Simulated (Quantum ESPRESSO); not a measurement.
## PbSe (Clausthalite): converging a phonon run

Aim: how the phonons of PbSe (Clausthalite) move with one setting, and at what cost.

Program: Quantum ESPRESSO 7.5. Level of theory: DFT LDA, scalar-relativistic, plane waves, PseudoDojo norm-conserving pseudopotentials. Results are calculated unless marked as measured.

## (1) Set-up

The structure is cubic, space group Fm-3m (No. 225). The conventional cell has a = 6.121 Å, b = 6.121 Å, c = 6.121 Å, α = 90.00°, β = 90.00°, γ = 90.00°. Nearest to Pb lie 6 Se at 3.06 Å. Nearest to Se lie 6 Pb at 3.06 Å. Farther neighbours and most contacts between anions are not listed.

## (2) A probe with smearing

A cheap run with smearing and empty bands tells whether the crystal has a gap, which decides between fixed occupations and smearing later on.

probe.in reads:

```
&control
   calculation = 'scf'
   prefix = 'x'
   outdir = './tmp'
   pseudo_dir = './pseudo'
   tprnfor = .true.
   tstress = .true.
   verbosity = 'high'
/
&system
   ibrav = 2
   celldm(1) = 11.56758053
   nat = 2
   ntyp = 2
   ecutwfc = 86.0
   occupations = 'smearing'
   smearing = 'gaussian'
   degauss = 0.01
/
&electrons
   conv_thr = 1.0d-07
   mixing_beta = 0.7
   electron_maxstep = 100
/
ATOMIC_SPECIES
 Pb    207.2000  Pb.upf
 Se     78.9710  Se.upf
ATOMIC_POSITIONS crystal
 Pb     0.000000000   0.000000000   0.000000000
 Se     0.500000000   0.500000000   0.500000000
K_POINTS automatic
 6 6 6 0 0 0
```

Run with:

```sh
$ OMP_NUM_THREADS=1 mpirun -n 4 pw.x -nk 4 -in probe.in > probe.out
```

Output:

```text
[banners, grids, parts of the stress and lines that vanish by symmetry left out]
Program PWSCF v.7.5
     bravais-lattice index     =            2
     lattice parameter (alat)  =      11.5676  a.u.
[...]
kinetic-energy cutoff     =      86.0000  Ry
     charge density cutoff     =     344.0000  Ry
     scf convergence threshold =      1.0E-07
[...]
Exchange-correlation= SLA  PW   NOGX NOGC
                           (   1   4   0   0   0   0   0)
[...]
48 Sym. Ops., with inversion, found
[...]
(     0          1          0      )
                  (     0          0          1      )
[...]
(  0.0000000  1.0000000  0.0000000 )
                  (  0.0000000  0.0000000  1.0000000 )
[...]
(     1          0         -1      )
                  (     0          0         -1      )
[...]
(  0.0000000 -1.0000000  0.0000000 )
[...]
(     0          1         -1      )
                  (     0          1          0      )
[...]
( -1.0000000  0.0000000  0.0000000 )
                  (  0.0000000  1.0000000  0.0000000 )
[...]
number of k points=    16  Gaussian smearing, width (Ry)=  0.0100
[...]
End of self-consistent calculation
[...]
the Fermi energy is     9.2164 ev
!    total energy              =    -382.96207424 Ry
[...]
convergence has been achieved in   7 iterations
[...]
atom    1 type  1   force =     0.00000000    0.00000000    0.00000000
     atom    2 type  2   force =     0.00000000    0.00000000    0.00000000
[...]
Total force =     0.000000     Total SCF correction =     0.000000
[...]
total   stress  (Ry/bohr**3)                   (kbar)     P=      -22.62
[...]
XML data file, charge density, pseudopotentials, collected wavefunctions

   JOB DONE.
```

Run time: 7.4 s. Hardware: 4 MPI ranks of Arm Neoverse V1, shared host.

Numbers from this step:

```yaml
volume_per_atom: 28.67 Å³
pressure: -2.262 GPa
gap_on_the_k_mesh: 0.1944 eV
```

A gap of 0.19 eV on this mesh is too small to trust, so smearing is kept; the start stands at -2.3 GPa.

## (3) Relaxation

The relaxation runs at a cutoff a fifth above that of the response, since stress converges more slowly with the basis than frequencies do. Forces and stress are brought to rest with tight thresholds.

relax.in reads:

```
&control
   calculation = 'vc-relax'
   prefix = 'x'
   outdir = './tmp'
   pseudo_dir = './pseudo'
   tprnfor = .true.
   tstress = .true.
   forc_conv_thr = 2.0d-05
   etot_conv_thr = 1.0d-07
   nstep = 40
/
&system
   ibrav = 2
   celldm(1) = 11.56758053
   nat = 2
   ntyp = 2
   ecutwfc = 103
   occupations = 'smearing'
   smearing = 'gaussian'
   degauss = 0.002
/
&electrons
   conv_thr = 1.0d-11
   mixing_beta = 0.7
   electron_maxstep = 100
/
&ions
/
&cell
   press_conv_thr = 0.2
/
ATOMIC_SPECIES
 Pb    207.2000  Pb.upf
 Se     78.9710  Se.upf
ATOMIC_POSITIONS crystal
 Pb     0.000000000   0.000000000   0.000000000
 Se     0.500000000   0.500000000   0.500000000
K_POINTS automatic
 10 10 10 0 0 0
```

Run with:

```sh
$ OMP_NUM_THREADS=1 mpirun -n 4 pw.x -nk 4 -in relax.in > relax.out
```

Output:

```text
[banners, grids, parts of the stress and lines that vanish by symmetry left out]
[banner, memory and clock lines left out]
Program PWSCF v.7.5

[...]
kinetic-energy cutoff     =     103.0000  Ry
     charge density cutoff     =     412.0000  Ry
     scf convergence threshold =      1.0E-11
[...]
energy convergence thresh.=      1.0E-07
     force convergence thresh. =      2.0E-05
     press convergence thresh. =      2.0E-01
     Exchange-correlation= SLA  PW   NOGX NOGC
                           (   1   4   0   0   0   0   0)
[...]
48 Sym. Ops., with inversion, found
[...]
number of k points=    47  Gaussian smearing, width (Ry)=  0.0020
[...]
End of self-consistent calculation
[...]
the Fermi energy is     9.2196 ev
!    total energy              =    -382.96173908 Ry
[...]
convergence has been achieved in  11 iterations
[...]
atom    1 type  1   force =     0.00000000    0.00000000    0.00000000
     atom    2 type  2   force =     0.00000000    0.00000000    0.00000000
     Total force =     0.000000     Total SCF correction =     0.000000
[...]
total   stress  (Ry/bohr**3)                   (kbar)     P=      -21.15
[...]
number of bfgs steps    =   0
[...]
CELL_PARAMETERS (alat= 11.56758053)
[...]
ATOMIC_POSITIONS (crystal)
Pb               0.0000000000        0.0000000000        0.0000000000
Se               0.5000000000        0.5000000000        0.5000000000
[...]
New effective cutoffs (rho, wfc):  414.85  103.73
[...]
End of self-consistent calculation
[...]
the Fermi energy is     9.3931 ev
!    total energy              =    -382.96226083 Ry
[...]
convergence has been achieved in   7 iterations
[...]
atom    1 type  1   force =     0.00000000    0.00000000    0.00000000
     atom    2 type  2   force =    -0.00000000   -0.00000000   -0.00000000
     Total force =     0.000000     Total SCF correction =     0.000000
[...]
total   stress  (Ry/bohr**3)                   (kbar)     P=      -15.73
[...]
number of bfgs steps    =   1
[...]
CELL_PARAMETERS (alat= 11.56758053)
[...]
ATOMIC_POSITIONS (crystal)
Pb               0.0000000000        0.0000000000       -0.0000000000
Se               0.5000000000        0.5000000000        0.5000000000
[...]
New effective cutoffs (rho, wfc):  419.37  104.86
[...]
End of self-consistent calculation
[...]
the Fermi energy is     9.6586 ev
!    total energy              =    -382.96274186 Ry
[...]
convergence has been achieved in   8 iterations
[...]
atom    1 type  1   force =    -0.00000000   -0.00000000   -0.00000000
     atom    2 type  2   force =    -0.00000000    0.00000000   -0.00000000
     Total force =     0.000000     Total SCF correction =     0.000000
[...]
total   stress  (Ry/bohr**3)                   (kbar)     P=       -7.04
[...]
number of bfgs steps    =   2
[...]
CELL_PARAMETERS (alat= 11.56758053)
[...]
ATOMIC_POSITIONS (crystal)
[...]
New effective cutoffs (rho, wfc):  423.03  105.78
[...]
End of self-consistent calculation
[...]
the Fermi energy is     9.8744 ev
!    total energy              =    -382.96285433 Ry
[...]
convergence has been achieved in   8 iterations
[...]
atom    1 type  1   force =     0.00000000    0.00000000    0.00000000
     atom    2 type  2   force =     0.00000000    0.00000000    0.00000000
     Total force =     0.000000     Total SCF correction =     0.000000
[...]
total   stress  (Ry/bohr**3)                   (kbar)     P=        0.32
[...]
number of bfgs steps    =   3
[...]
CELL_PARAMETERS (alat= 11.56758053)
[...]
ATOMIC_POSITIONS (crystal)
[...]
New effective cutoffs (rho, wfc):  422.87  105.74
[...]
End of self-consistent calculation
[...]
the Fermi energy is     9.8650 ev
!    total energy              =    -382.96285455 Ry
[...]
convergence has been achieved in   6 iterations
[...]
atom    1 type  1   force =     0.00000000    0.00000000   -0.00000000
     atom    2 type  2   force =     0.00000000    0.00000000    0.00000000
     Total force =     0.000000     Total SCF correction =     0.000000
[...]
total   stress  (Ry/bohr**3)                   (kbar)     P=       -0.00
[...]
number of bfgs steps    =   4
[...]
small trust_radius: resetting bfgs history
[...]
CELL_PARAMETERS (alat= 11.56758053)
[...]
ATOMIC_POSITIONS (crystal)
[...]
New effective cutoffs (rho, wfc):  422.87  105.74
[...]
End of self-consistent calculation
[...]
the Fermi energy is     9.8651 ev
!    total energy              =    -382.96285455 Ry
[...]
convergence has been achieved in   2 iterations
[...]
atom    1 type  1   force =    -0.00000000   -0.00000000    0.00000000
     atom    2 type  2   force =     0.00000000    0.00000000    0.00000000
     Total force =     0.000000     Total SCF correction =     0.000000
[...]
total   stress  (Ry/bohr**3)                   (kbar)     P=       -0.00
[...]
bfgs converged in   6 scf cycles and   5 bfgs steps
[...]
End of BFGS Geometry Optimization
     Final enthalpy           =    -382.9628545500 Ry
     File ./tmp/x.bfgs deleted, as requested
[...]
CELL_PARAMETERS (alat= 11.56758053)
[...]
ATOMIC_POSITIONS (crystal)
Pb              -0.0000000000       -0.0000000000        0.0000000000
Se               0.5000000000        0.5000000000        0.5000000000
[...]
Final scf calculation at the relaxed structure.
[...]
kinetic-energy cutoff     =     103.0000  Ry
     charge density cutoff     =     412.0000  Ry
     scf convergence threshold =      1.0E-13
[...]
press convergence thresh. =      2.0E-01
     Exchange-correlation= SLA  PW   NOGX NOGC
                           (   1   4   0   0   0   0   0)
[...]
48 Sym. Ops., with inversion, found
[...]
number of k points=    47  Gaussian smearing, width (Ry)=  0.0020
[...]
c_bands:  1 eigenvalues not converged
[...]
End of self-consistent calculation
[...]
the Fermi energy is     9.8651 ev
!    total energy              =    -382.96284947 Ry
[...]
convergence has been achieved in  12 iterations
[...]
atom    1 type  1   force =     0.00000000    0.00000000   -0.00000000
     atom    2 type  2   force =    -0.00000000   -0.00000000   -0.00000000
     Total force =     0.000000     Total SCF correction =     0.000000
[...]
total   stress  (Ry/bohr**3)                   (kbar)     P=        0.00
[...]
XML data file, charge density, pseudopotentials, collected wavefunctions
```

The job ended after 3.5 min (4 MPI ranks).

The steps of the relaxation:

| step | energy less that of the first step (eV) | largest force (eV/Å) | pressure (GPa) | volume (Å³) |
| --- | --- | --- | --- | --- |
| 1 | 0.0000 | 0.0000 | -2.11 | 57.34 |
| 2 | -0.0071 | 0.0000 | -1.57 | 56.73 |
| 3 | -0.0136 | 0.0000 | -0.70 | 55.81 |
| 4 | -0.0152 | 0.0000 | 0.03 | 55.09 |
| 5 | -0.0152 | 0.0000 | 0.00 | 55.12 |
| 6 | -0.0152 | 0.0000 | 0.00 | 55.12 |
| 7 | -0.0151 | 0.0000 | 0.00 | 55.12 |

| conventional cell, symmetrised | before | after | change |
| --- | --- | --- | --- |
| a (Å) | 6.121 | 6.041 | -1.3 % |
| b (Å) | 6.121 | 6.041 | -1.3 % |
| c (Å) | 6.121 | 6.041 | -1.3 % |
| volume (Å³/atom) | 28.67 | 27.56 | -3.9 % |

Final coordinates:

```xyz
2
Lattice="-3.0206 0.0000 3.0206 0.0000 3.0206 3.0206 -3.0206 3.0206 0.0000" Properties=species:S:1:pos:R:3 pbc="T T T"
Pb    0.0000    0.0000    0.0000
Se   -3.0206    3.0206    3.0206
```

The last row of the table of steps is pw.x's closing run on a basis chosen anew for the final cell, so its energy can jump.

This step gave:

```
volume per atom   : 27.56 Å³
pressure          : 0 GPa
gap on the k-mesh : 0.05780 eV
```

The volume changes by -3.9 % from the cell with which this run began.

## (4) Self-consistent run for the response

The response is built on this ground state, so it is converged far tighter than an energy would need. Smearing stays on, as the first look found no gap above 0.3 eV.

scf.in reads:

```
&control
   calculation = 'scf'
   prefix = 'x'
   outdir = './tmp'
   pseudo_dir = './pseudo'
   tprnfor = .true.
   tstress = .true.
/
&system
   ibrav = 2
   celldm(1) = 11.41614124
   nat = 2
   ntyp = 2
   ecutwfc = 86.0
   occupations = 'smearing'
   smearing = 'gaussian'
   degauss = 0.002
/
&electrons
   conv_thr = 1.0d-12
   mixing_beta = 0.7
   electron_maxstep = 100
/
ATOMIC_SPECIES
 Pb    207.2000  Pb.upf
 Se     78.9710  Se.upf
ATOMIC_POSITIONS crystal
 Pb     0.000000000   0.000000000   0.000000000
 Se     0.500000000   0.500000000   0.500000000
K_POINTS automatic
 12 12 12 0 0 0
```

Run with:

```sh
$ OMP_NUM_THREADS=1 mpirun -n 4 pw.x -nk 4 -in scf.in > scf.out
```

Output:

```text
[banners, grids, parts of the stress and lines that vanish by symmetry left out]
[banner, memory and clock lines left out]
Program PWSCF v.7.5

[...]
kinetic-energy cutoff     =      86.0000  Ry
     charge density cutoff     =     344.0000  Ry
     scf convergence threshold =      1.0E-12
[...]
Exchange-correlation= SLA  PW   NOGX NOGC
                           (   1   4   0   0   0   0   0)
[...]
48 Sym. Ops., with inversion, found
[...]
number of k points=    72  Gaussian smearing, width (Ry)=  0.0020
[...]
End of self-consistent calculation
[...]
the Fermi energy is     9.8653 ev
!    total energy              =    -382.96279847 Ry
[...]
convergence has been achieved in  12 iterations
[...]
atom    1 type  1   force =     0.00000000    0.00000000    0.00000000
     atom    2 type  2   force =     0.00000000    0.00000000    0.00000000
     Total force =     0.000000     Total SCF correction =     0.000000
[...]
total   stress  (Ry/bohr**3)                   (kbar)     P=        0.02
[...]
XML data file, charge density, pseudopotentials, collected wavefunctions
```

The job ended after 38 s (4 MPI ranks; 2.5 min of CPU time).

Numbers from this step:

```
pressure          : 0.002 GPa
gap on the k-mesh : 0.05770 eV
```

The cell stands at 0.002 GPa, close enough for phonons.

## (5) Zone-centre response

At q = 0 one unit cell holds all displacements; symmetry groups them into irreducible representations that are solved one by one. With smeared occupations no response to a homogeneous field can be asked.

ph.in reads:

```
phonons
&inputph
   prefix = 'x'
   outdir = './tmp'
   fildyn = 'g.dyn'
   tr2_ph = 1.0d-18
   alpha_mix(1) = 0.4
   nmix_ph = 8
/
0.000000000000 0.000000000000 0.000000000000
```

Run with:

```sh
$ OMP_NUM_THREADS=1 mpirun -n 4 ph.x -nk 4 -in ph.in > ph.out
```

Output:

```text
[banners, grids, parts of the stress and lines that vanish by symmetry left out]
[banner, memory and clock lines left out]
Program PHONON v.7.5

     ./tmp/x.save/

     IMPORTANT: XC functional enforced from input :
     Exchange-correlation= PW
                           (   1   4   0   0   0   0   0)
     Any further DFT definition will be discarded
     Please, verify this is what you really want

     G-vector sticks info

     Reading collected, re-writing distributed wavefunctions in ./tmp/

     Number and degeneracy of irreps per q-point
       N         xq(1)         xq(2)         xq(3)   N irreps
       1   0.000000000   0.000000000   0.000000000       2
        3   3

     Calculation of q =    0.0000000   0.0000000   0.0000000

     phonons

     bravais-lattice index     =            2
     lattice parameter (alat)  =      11.4161  a.u.
     unit-cell volume          =     371.9615 (a.u.)^3
     number of atoms/cell      =            2
     number of atomic types    =            2
     kinetic-energy cut-off    =      86.0000  Ry
     charge density cut-off    =     344.0000  Ry
     convergence threshold     =      1.0E-18
     beta                      =       0.4000
     number of iterations used =            8
     Exchange-correlation= PW
                           (   1   4   0   0   0   0   0)

     celldm(1)=   11.41614  celldm(2)=    0.00000  celldm(3)=    0.00000
     celldm(4)=    0.00000  celldm(5)=    0.00000  celldm(6)=    0.00000

     crystal axes: (cart. coord. in units of alat)
               a(1) = ( -0.5000  0.0000  0.5000 )
               a(2) = (  0.0000  0.5000  0.5000 )
               a(3) = ( -0.5000  0.5000  0.0000 )

     reciprocal axes: (cart. coord. in units 2 pi/alat)
               b(1) = ( -1.0000 -1.0000  1.0000 )
               b(2) = (  1.0000  1.0000  1.0000 )
               b(3) = ( -1.0000  1.0000 -1.0000 )

     Atoms inside the unit cell:

     Cartesian axes

     site n.  atom      mass           positions (alat units)
        1  Pb    207.2000   tau(    1) = (    0.00000    0.00000    0.00000  )
        2  Se     78.9710   tau(    2) = (   -0.50000    0.50000    0.50000  )

     Computing dynamical matrix for
                    q = (   0.0000000   0.0000000   0.0000000 )

     49 Sym.Ops. (with q -> -q+G )

     G cutoff = 1135.6313  (  39957 G-vectors)     FFT grid: ( 48, 48, 48)

     number of k points=    72  Gaussian smearing, width (Ry)=  0.0020
                       cart. coord. in units 2pi/alat
        k(    1) = (   0.0000000   0.0000000   0.0000000), wk =   0.0011574
        k(    2) = (  -0.0833333   0.0833333  -0.0833333), wk =   0.0092593
        k(    3) = (  -0.1666667   0.1666667  -0.1666667), wk =   0.0092593
        [... further k-points left out ...]

     PseudoPot. # 1 for Pb read from file:
     ./pseudo/Pb.upf
     Pseudo is Norm-conserving + core correction, Zval = 14.0
     Using radial grid of 1638 points,  6 beta functions with:
                l(1) =   0
                l(2) =   0
                l(3) =   1
                l(4) =   1
                l(5) =   2
                l(6) =   2

     PseudoPot. # 2 for Se read from file:
     ./pseudo/Se.upf
     Pseudo is Norm-conserving + core correction, Zval = 16.0
     Using radial grid of 1198 points,  6 beta functions with:
                l(1) =   0
                l(2) =   0
                l(3) =   1
                l(4) =   1
                l(5) =   2
                l(6) =   2

     Mode symmetry, O_h (m-3m)  point group:

     Atomic displacements:
     There are    2 irreducible representations

     Representation     1      3 modes -  To be done

     Representation     2      3 modes -  To be done

     Alpha used in Ewald sum =   2.8000

     Representation #   1 modes #   1   2   3

     Self-consistent Calculation
      iter #   1   av.it.:  10.6
      thresh= 1.000E-02 alpha_mix =  0.400 |ddv_scf|^2 =  4.041E-06
      iter #   2   av.it.:  15.7
      thresh= 2.010E-04 alpha_mix =  0.400 |ddv_scf|^2 =  6.092E-08
      iter #   3   av.it.:  16.3
      thresh= 2.468E-05 alpha_mix =  0.400 |ddv_scf|^2 =  2.546E-09
      iter #   4   av.it.:  15.4
      thresh= 5.046E-06 alpha_mix =  0.400 |ddv_scf|^2 =  6.803E-10
      iter #   5   av.it.:  15.9
      thresh= 2.608E-06 alpha_mix =  0.400 |ddv_scf|^2 =  2.046E-12
      iter #   6   av.it.:  16.1
      thresh= 1.430E-07 alpha_mix =  0.400 |ddv_scf|^2 =  3.686E-14
      iter #   7   av.it.:  15.8
      thresh= 1.920E-08 alpha_mix =  0.400 |ddv_scf|^2 =  5.836E-15
      iter #   8   av.it.:  16.2
      thresh= 7.640E-09 alpha_mix =  0.400 |ddv_scf|^2 =  9.609E-17
      iter #   9   av.it.:  16.4
      thresh= 9.802E-10 alpha_mix =  0.400 |ddv_scf|^2 =  6.403E-19

     End of self-consistent calculation

     Convergence has been achieved

     Representation #   2 modes #   4   5   6

     Self-consistent Calculation
      iter #   1   av.it.:   8.0
      thresh= 1.000E-02 alpha_mix =  0.400 |ddv_scf|^2 =  1.648E-06
      iter #   2   av.it.:  15.4
      thresh= 1.284E-04 alpha_mix =  0.400 |ddv_scf|^2 =  8.388E-09
      iter #   3   av.it.:  15.8
      thresh= 9.159E-06 alpha_mix =  0.400 |ddv_scf|^2 =  1.280E-09
      iter #   4   av.it.:  15.8
      thresh= 3.577E-06 alpha_mix =  0.400 |ddv_scf|^2 =  1.028E-10
      iter #   5   av.it.:  15.6
      thresh= 1.014E-06 alpha_mix =  0.400 |ddv_scf|^2 =  3.183E-12
      iter #   6   av.it.:  15.1
      thresh= 1.784E-07 alpha_mix =  0.400 |ddv_scf|^2 =  2.732E-14
      iter #   7   av.it.:  15.2
      thresh= 1.653E-08 alpha_mix =  0.400 |ddv_scf|^2 =  3.428E-15
      iter #   8   av.it.:  16.1
      thresh= 5.855E-09 alpha_mix =  0.400 |ddv_scf|^2 =  1.017E-16
      iter #   9   av.it.:  16.1
      thresh= 1.008E-09 alpha_mix =  0.400 |ddv_scf|^2 =  3.829E-19

     End of self-consistent calculation

     Convergence has been achieved

     Number of q in the star =    1
     List of q in the star:
          1   0.000000000   0.000000000   0.000000000

     Diagonalizing the dynamical matrix

     q = (    0.000000000   0.000000000   0.000000000 )

 **************************************************************************
     freq (    1) =      -0.032598 [THz] =      -1.087367 [cm-1]
     freq (    2) =      -0.032598 [THz] =      -1.087367 [cm-1]
     freq (    3) =      -0.032598 [THz] =      -1.087367 [cm-1]
     freq (    4) =       1.394095 [THz] =      46.502019 [cm-1]
     freq (    5) =       1.394095 [THz] =      46.502019 [cm-1]
     freq (    6) =       1.394095 [THz] =      46.502019 [cm-1]
 **************************************************************************

     Mode symmetry, O_h (m-3m)  point group:

     freq (   1-   3) =         -1.1  [cm-1]   --> T_1u G_15  G_4- I
     freq (   4-   6) =         46.5  [cm-1]   --> T_1u G_15  G_4- I
```

The job ended after 10 min (4 MPI ranks).

Numbers from this step:

```
largest acoustic frequency at the zone centre before the sum rule : -1.09 cm⁻¹
highest optical zone-centre mode (no LO-TO term)                  : 46.5 cm⁻¹
lowest optical zone-centre mode                                   : 46.5 cm⁻¹
```

The acoustic modes at Γ come out as far as 1.1 cm⁻¹ from zero, where they should vanish, a small numerical error.

[end of part 1 of 6]

[Host names and launcher messages were left out of these logs when they were recorded.]

[Logs are printed without paths, hosts, clocks, repeated set-up lines and the standing remarks that a program may print on its own settings, such as how far it seeks lower states.]

[Hosts, paths, dates, database ids (printed as entryN), source tags and the programs' standing remarks are cut or masked in the printed files.]
